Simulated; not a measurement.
The crystal is Te2Mo (P6_3/mmc).

```xyz
6
Lattice="3.5182 0.0000 0.0000 -1.7591 3.0469 0.0000 0.0000 0.0000 13.9736" Properties=species:S:1:pos:R:3 pbc="T T T"
Te    0.0000    2.0312    8.6776
Te    1.7591    1.0156    1.6908
Te    0.0000    2.0312   12.2828
Te    1.7591    1.0156    5.2960
Mo    0.0000    2.0312    3.4934
Mo    1.7591    1.0156   10.4802
```

The cell and positions come from the Crystallography Open Database and are kept as given unless a step says otherwise. Spin-orbit coupling is left out unless a run names it.

Gaps computed with an electronic-structure code without a self-energy: PBE 0.71 eV and HSE06+SOC 1.08 eV.

Question: What gap should G0W0 on PBE give (6×6×2 mesh, 2519 empty bands, screening to 380 eV, hard PAW files)?

About 0.92 eV: on its mesh the run moves the gap from 0.83 eV by +0.21 eV, and the mesh misses the edges by 0.12 eV. Bands and cutoff are finite, so the gap is not at the basis limit. The miss can reach some tenths of an eV and take either sign; the mesh is an error of its own. The 6×6×2 mesh is coarse for this cell (its supercell is 21 Å along the shortest edge). The RPA ε∞ on it, from the PBE start, is 10.63 and 19.42; such meshes misread the long-range screening, most where the gap is narrow. The many-body steps are scalar-relativistic: spin-orbit coupling is not in them.

Wall times in the study that this comes from, which may hold more runs than are used here (Te2Mo, 6 atoms), all on 1 × NVIDIA H100 80GB HBM3 (shared by up to 3 runs) with 4 threads of AMD EPYC 7R13 (Zen 3), shared host:

| run | level | k-mesh | cutoff | empty bands | screening cutoff | frequencies | wall time |
| --- | --- | --- | --- | --- | --- | --- | --- |
| SCF and bands | PBE | 12×12×2 | 420 eV | – | – | – | 23 s |
| SCF and bands | HSE06, spin-orbit | 6×6×2 | 420 eV | – | – | – | 1.7 min |
| G0W0 | PBE | 6×6×2 | 640 eV | 2519 | 380 eV | contour deformation | 11 min |

[Paths, hosts, dates, memory and timing lines, banners, echoed tables and standing remarks are left out of the program output.]

[Logs are printed without paths, hosts, clocks, repeated set-up lines and the standing remarks that a program may print on its own settings, such as how far it seeks lower states.]

[Runs of the session that timed out or met a known fault of the program may be left out.]

[Cells called generated may have been cut or substituted from an entry of the Crystallography Open Database or the Materials Project.]

[Hosts, paths, dates, database ids (printed as entryN), source tags and the programs' standing remarks are cut or masked in the printed files.]
